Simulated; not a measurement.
# Glassy 69GeO2-31ZnO (mol %) (78 atoms): from LDA to hybrid functionals

Wanted: a ladder of functionals for glassy 69GeO2-31ZnO (mol %) (78 atoms) at one geometry.

Calculated with an electronic-structure code; Kohn-Sham DFT, PBE, PAW (set soft_2), plane waves.

## 1. Starting point

The cell holds 78 atoms: 20 Ge, 9 Zn and 49 O. Its edges and angles: a = 10.468 Å, b = 10.468 Å, c = 10.468 Å, α = 90.0°, β = 90.0°, γ = 90.0°. 78 atoms (20 Ge, 9 Zn, 49 O) placed at random at 3.98 g/cm³, melted at 4000 K for 10 ps at fixed volume with the Morse and Coulomb pair potential with partial charges (Pedone, Malavasi, Menziani, Cormack and Segre, J. Phys. Chem. B 110, 11780 (2006)). Quenched from 4000 K to 300 K at 20 K/ps and fixed volume, held 10 ps at zero pressure.

Before any run, some limits are plain. The quench rate of 20 K/ps far exceeds what a furnace or splat quench reaches, so expect more defects and frozen-in strain than in a real sample. The starting topology of bonds comes from the classical model, and needn't be the one that DFT or experiment would give. Sampling is at Γ alone, for a cell whose shortest periodic width is 10 Å.

## 2. Plane-wave single point

The first run fixes the reference, at a cutoff of 420 eV.

input.yaml reads:

```yaml
crystal:
  lattice:
    - [10.46827, 0.0, 0.0]
    - [0.0, 10.46827, 0.0]
    - [0.0, 0.0, 10.46827]
  atoms:
    - { symbol: Ge, position: [0.43747, 0.06195, 0.31239] }
    - { symbol: Ge, position: [0.78025, 0.37304, 0.64663] }
    - { symbol: Ge, position: [0.51455, 0.34224, 0.83452] }
    - { symbol: Ge, position: [0.61642, 0.02272, 0.53251] }
    - { symbol: Ge, position: [0.17979, 0.0398, 0.51008] }
    - { symbol: Ge, position: [0.10667, 0.957, 0.20307] }
    - { symbol: Ge, position: [0.69597, 0.95819, 0.16484] }
    - { symbol: Ge, position: [0.23192, 0.36406, 0.89517] }
    - { symbol: Ge, position: [0.01252, 0.70082, 0.32003] }
    - { symbol: Ge, position: [0.13588, 0.35975, 0.58066] }
    - { symbol: Ge, position: [0.37894, 0.35341, 0.19259] }
    - { symbol: Ge, position: [0.74278, 0.27436, 0.06455] }
    - { symbol: Ge, position: [0.73837, 0.67362, 0.70445] }
    - { symbol: Ge, position: [0.28689, 0.55763, 0.3889] }
    - { symbol: Ge, position: [0.62318, 0.7204, 0.99285] }
    - { symbol: Ge, position: [0.40032, 0.06256, 0.76578] }
    - { symbol: Ge, position: [0.01268, 0.15743, 0.96736] }
    - { symbol: Ge, position: [0.35029, 0.8743, 0.02735] }
    - { symbol: Ge, position: [0.12381, 0.66291, 0.89613] }
    - { symbol: Ge, position: [0.57176, 0.72592, 0.43834] }
    - { symbol: Zn, position: [0.66593, 0.51867, 0.21978] }
    - { symbol: Zn, position: [0.62575, 0.30532, 0.37309] }
    - { symbol: Zn, position: [0.29493, 0.55477, 0.68419] }
    - { symbol: Zn, position: [0.88666, 0.40856, 0.34957] }
    - { symbol: Zn, position: [0.90386, 0.94562, 0.43687] }
    - { symbol: Zn, position: [0.91662, 0.08174, 0.6828] }
    - { symbol: Zn, position: [0.01941, 0.78314, 0.62699] }
    - { symbol: Zn, position: [0.88958, 0.87044, 0.88016] }
    - { symbol: Zn, position: [0.88013, 0.60109, 0.0705] }
    - { symbol: O, position: [0.15977, 0.66523, 0.36963] }
    - { symbol: O, position: [0.92821, 0.57998, 0.24765] }
    - { symbol: O, position: [0.16062, 0.20712, 0.5233] }
    - { symbol: O, position: [0.62564, 0.32174, 0.962] }
    - { symbol: O, position: [0.28134, 0.45838, 0.26255] }
    - { symbol: O, position: [0.25962, 0.46512, 0.51908] }
    - { symbol: O, position: [0.89713, 0.26869, 0.6832] }
    - { symbol: O, position: [0.55638, 0.12799, 0.41264] }
    - { symbol: O, position: [0.77902, 0.04723, 0.55176] }
    - { symbol: O, position: [0.9455, 0.75627, 0.45749] }
    - { symbol: O, position: [0.63471, 0.68707, 0.29744] }
    - { symbol: O, position: [0.42344, 0.63809, 0.42434] }
    - { symbol: O, position: [0.94473, 0.04403, 0.86259] }
    - { symbol: O, position: [0.40873, 0.46743, 0.80868] }
    - { symbol: O, position: [0.34898, 0.3589, 0.02857] }
    - { symbol: O, position: [0.30928, 0.01568, 0.40084] }
    - { symbol: O, position: [0.26777, 0.94007, 0.14695] }
    - { symbol: O, position: [0.37729, 0.19713, 0.24129] }
    - { symbol: O, position: [0.89836, 0.26865, 0.00016] }
    - { symbol: O, position: [0.28765, 0.0295, 0.65036] }
    - { symbol: O, position: [0.0369, 0.06012, 0.10015] }
    - { symbol: O, position: [0.38972, 0.97705, 0.89699] }
    - { symbol: O, position: [0.97081, 0.69807, 0.94096] }
    - { symbol: O, position: [0.70172, 0.58644, 0.04792] }
    - { symbol: O, position: [0.79306, 0.9418, 0.29354] }
    - { symbol: O, position: [0.52362, 0.40494, 0.25172] }
    - { symbol: O, position: [0.65402, 0.68262, 0.56639] }
    - { symbol: O, position: [0.01349, 0.42008, 0.49197] }
    - { symbol: O, position: [0.71719, 0.85103, 0.04098] }
    - { symbol: O, position: [0.85408, 0.79042, 0.72181] }
    - { symbol: O, position: [0.56502, 0.88877, 0.46127] }
    - { symbol: O, position: [0.47639, 0.76681, 0.03497] }
    - { symbol: O, position: [0.04449, 0.96771, 0.59031] }
    - { symbol: O, position: [0.16441, 0.51207, 0.9484] }
    - { symbol: O, position: [0.17005, 0.3835, 0.73842] }
    - { symbol: O, position: [0.79465, 0.52404, 0.70864] }
    - { symbol: O, position: [0.40332, 0.21794, 0.81865] }
    - { symbol: O, position: [0.14356, 0.67067, 0.72907] }
    - { symbol: O, position: [0.538, 0.04223, 0.67244] }
    - { symbol: O, position: [0.08116, 0.00799, 0.35894] }
    - { symbol: O, position: [0.62006, 0.34184, 0.709] }
    - { symbol: O, position: [0.63515, 0.70791, 0.83084] }
    - { symbol: O, position: [0.23162, 0.77382, 0.95736] }
    - { symbol: O, position: [0.76269, 0.34616, 0.2132] }
    - { symbol: O, position: [0.15384, 0.22074, 0.92262] }
    - { symbol: O, position: [0.53173, 0.97694, 0.20314] }
    - { symbol: O, position: [0.03464, 0.8098, 0.20486] }
    - { symbol: O, position: [0.70802, 0.11592, 0.10936] }
    - { symbol: O, position: [0.74489, 0.37982, 0.48488] }
kpoints:
  mp_grid: { grid: [1, 1, 1] }
hamiltonian:
  xc: pbe
scf:
  occupations: { method: fixed }
output:
  forces: true
  stress: true
  populations: true
  dos:
    method: { smearing: { sigma: 0.08 } }
    de: 0.1
    projected: { site_lists: { Ge: [Ge], O: [O], Zn: [Zn] } }
  eigenvalues: true
  write_density: true
  write_potential: true
  volumetric_format: npy
```

The run is started by

```sh
$ dft run input.yaml --threads 4 --pin off --max-ram 8192MiB --backend cpu --events-out ev --progress --plain --runs-dir out
```

Numbers of over 12 decimals in the logs are rounded to 6 here.

Log:

```text
Engine: dft, x86_64-unknown-linux-gnu
Pseudopotentials: kind: paw
Pseudopotential: Ge, paw, valence charge 14, recommended cutoff 420 eV (normal), Ge.paw
Pseudopotential: Zn, paw, valence charge 12, recommended cutoff 420 eV (normal), Zn.paw
Pseudopotential: O, paw, valence charge 6, recommended cutoff 420 eV (normal), O.paw
[... 5 lines on functional and potentials left out ...]
Crystal: 78 atoms, lattice volume = 1147.162 Å³
Basis set: ecut = 420 eV, 22335 PW (Γ), exchange–correlation on 144×144×144 points (8 copies of the dense FFT grid, shifted against one another)
Bands: 419, of which v1, the nominal top of the filled ones, is band 341 counted from 1 (340 counted from 0)
Symmetry: 1 space group operations
Space group: P1 (ITA 1), of the structure as read, at distance tolerance 1.0e-4 Å
k-points: 1
[... 7 lines on functional and potentials left out ...]
Initial density: superposition of atomic densities (neutral atoms: chi_scale 0, normalization atom), corrected by the library's trained network
Initial wavefunctions: pseudopotential atomic-orbital guess
Functional: x = pbe(κ = 0.804, μ = 0.219515), c = pbe(β = 0.066725)
SCF iter   1: F=—  HF=-143559.828925 eV  |F-HF|=—  |Δ(HF+E_count)|=         —  Δρ=2.77e-3  dr2=8.72e-2  ethr=1.77e-3  ⟨swp⟩=5.0  Hψ=1392  notcnv=0  defer=74
preconditioner: auto → Resta (q_TF=auto, 2.502 Å⁻¹)  ε∞=3.3  [insulator: Δε(μ)=1.482 eV  Ē_g=19.039 eV  n_scr=304 (ndim 8)  ℏωp=28.6 eV  f_vac=0.237  ε∞_Penn≈3.3]
SCF iter   2: F=—  HF=-143559.835170 eV  |F-HF|=—  |Δ(HF+E_count)|=   6.24e-3  Δρ=1.43e-3  dr2=1.82e-2  ethr=1.28e-5  ⟨swp⟩=2.0  Hψ=725  notcnv=0  defer=76
SCF iter   3: F=—  HF=-143559.837137 eV  |F-HF|=—  |Δ(HF+E_count)|=   1.97e-3  Δρ=6.02e-4  dr2=5.57e-3  ethr=2.66e-6  ⟨swp⟩=2.0  Hψ=563  notcnv=0  defer=76
SCF iter   4: F=—  HF=-143559.837688 eV  |F-HF|=—  |Δ(HF+E_count)|=   5.50e-4  Δρ=1.94e-4  dr2=4.96e-4  ethr=8.17e-7  ⟨swp⟩=2.0  Hψ=547  notcnv=0  defer=76
SCF iter   5: F=—  HF=-143559.837786 eV  |F-HF|=—  |Δ(HF+E_count)|=   9.84e-5  Δρ=1.20e-4  dr2=1.62e-4  ethr=7.27e-8  ⟨swp⟩=2.0  Hψ=560  notcnv=0  defer=72
SCF iter   6: F=—  HF=-143559.837810 eV  |F-HF|=—  |Δ(HF+E_count)|=   2.36e-5  Δρ=3.44e-5  dr2=1.36e-5  ethr=2.37e-8  ⟨swp⟩=2.0  Hψ=560  notcnv=0  defer=70
SCF iter   7: F=—  HF=-143559.839245 eV  |F-HF|=—  |Δ(HF+E_count)|=   1.44e-3  Δρ=2.03e-5  dr2=4.18e-6  ethr=2.00e-9  ⟨swp⟩=2.0  Hψ=688  notcnv=0  defer=70
SCF iter   8: F=—  HF=-143559.839246 eV  |F-HF|=—  |Δ(HF+E_count)|=   1.41e-6  Δρ=6.92e-6  dr2=5.63e-7  ethr=6.13e-10  ⟨swp⟩=2.0  Hψ=588  notcnv=0  defer=70
SCF iter   9: F=—  HF=-143559.839247 eV  |F-HF|=—  |Δ(HF+E_count)|=   4.81e-7  Δρ=3.60e-6  dr2=1.39e-7  ethr=8.25e-11  ⟨swp⟩=2.0  Hψ=665  notcnv=0  defer=70
SCF iter  10: F=-143559.839247 eV  HF=-143559.839247 eV  |F-HF|=8.93e-9  |Δ(HF+E_count)|=   3.45e-8  Δρ=1.34e-6  dr2=2.05e-8  ethr=1.47e-11  ⟨swp⟩=16.0  Hψ=3148  notcnv=0
SCF 1 converged in 10 iterations: F = -143559.839247 eV  dr2 = 2.05e-8
  greatest PAW one-centre occupation: 0.999 electrons in one spin orbital (limit 2), on the Ge atom at site 4 (counted from 0), in its partial waves of l = 2
SCF converged after 10 iterations
Free energy (F): -143559.839247 eV
Harris-Foulkes:  -143559.839247 eV  (|F-HF|=8.93e-9)
Internal energy: -143559.839247 eV  (E = F + TS)
E sigma→0 (E₀):  -143559.839247 eV
Fermi energy:    4.403716 eV
--- Per-component energies (eV) ---
  E_band       = -5162.179817
  E_kinetic    = 12033.484205
  E_local      = -102185.819827  (includes V_loc(G=0)·N_el)
  E_nonlocal   = 16483.161598
  E_hartree    = 43367.059501
  E_xc         = -6311.542712
  E_vxc        = -6314.789789  (∫ρ·V_xc dr)
  E_paw        = -64805.654426  (= ΣΔE_a)
  E_vpaw       = -11912.450414  (= ΣTr[D̂ρ^β])
  E_aug_tail   = 0.126168  (compensation charges beyond the density's cutoff)
  E_ewald      = -42140.653754
  E_smearing   = -0.000000  (= −TS)
  E_closure    = -0.000000  (closes the sum)
  Σ components = -143559.839247   (vs F -143559.839247, Δ=0.00e0)
--- Forces (eV/Å), atoms counted from 1 ---
  atom   1  Ge    -0.12094885    -0.44572278    -0.55726709
  atom   2  Ge    -1.47583791    -1.12305807     0.62016451
  atom   3  Ge     1.41207903    -0.05070051    -0.15886493
  atom   4  Ge     1.46201330     1.00524685     0.82844266
  atom   5  Ge     1.43562438     1.32286436     0.60119932
  atom   6  Ge     1.32746832     0.15335155     0.46242213
  atom   7  Ge     0.17875778     1.92794159     2.36725602
  atom   8  Ge     1.83248120     1.52160201     1.17334458
  atom   9  Ge    -1.09254713    -0.76622558     1.19394428
  atom  10  Ge    -1.72535614    -1.81192801    -2.07673988
  atom  11  Ge     0.82118255    -1.45184214    -2.02905011
  atom  12  Ge     0.36542566    -3.03043325    -0.23358040
  atom  13  Ge    -0.66601834     0.60515275     0.34807108
  atom  14  Ge    -0.82978379     2.13883012    -1.10739704
[...]
atom  77  O      0.28912104     0.75357136    -0.91293223
  atom  78  O     -0.09918435     0.27052035    -2.26236556
  max |Σ_I F_I| component: 4.38e-5 eV/Å
--- Stress (GPa, compression-positive) ---
        5.863955       0.279112      -0.467206
        0.279113       7.291148      -0.241611
       -0.467206      -0.241611       7.627264
  P = ⅓ Tr σ = 6.9275 GPa (69.275 kbar)
--- Band table (eV) ---
  k-point 0: bands = ["-20.5870", "-20.4960", "-20.4835", "-20.4757", [... 403 levels ...], "13.4615", "13.4835", "13.5594", "13.6142", "13.6742", "13.7718", "13.7905", "13.8331", "13.8950", "13.9411", "13.9644", "14.0470"]
--- Löwdin populations: 78 sites ---
  site symbol       q [e]
     0     Ge     12.3924
     1     Ge     12.4122
     2     Ge     12.3943
[...]
77      O      7.0161
  spilling = 0.005901 (of n_electrons = 682.000000)
```

Wall time 18 s (4 threads of Intel Xeon 6975P-C (Granite Rapids), shared host); peak memory 1.7 GiB.

Read from the output:

```
free energy                                      : -143559.8392 eV
free energy per atom                             : -1840.5108 eV/atom
SCF cycles                                       : 10
pressure                                         : 6.927 GPa
r.m.s. force component                           : 1.139 eV/Å
longest force                                    : 3.986 eV/Å
Fermi energy                                     : 4.404 eV
gap (highest filled to lowest empty level) : 1.406 eV
spilling of the projection                       : 0.005901
```

The r.m.s. force component of 1.1 eV/Å and the pressure of 6.9 GPa set the scale for the differences below.

(Continued in part 2 of 4.)

[Logs are printed without paths, hosts, clocks, repeated set-up lines and the standing remarks that a program may print on its own settings, such as how far it seeks lower states.]

[Hosts, paths, dates, database ids (printed as entryN), source tags and the programs' standing remarks are cut or masked in the printed files.]
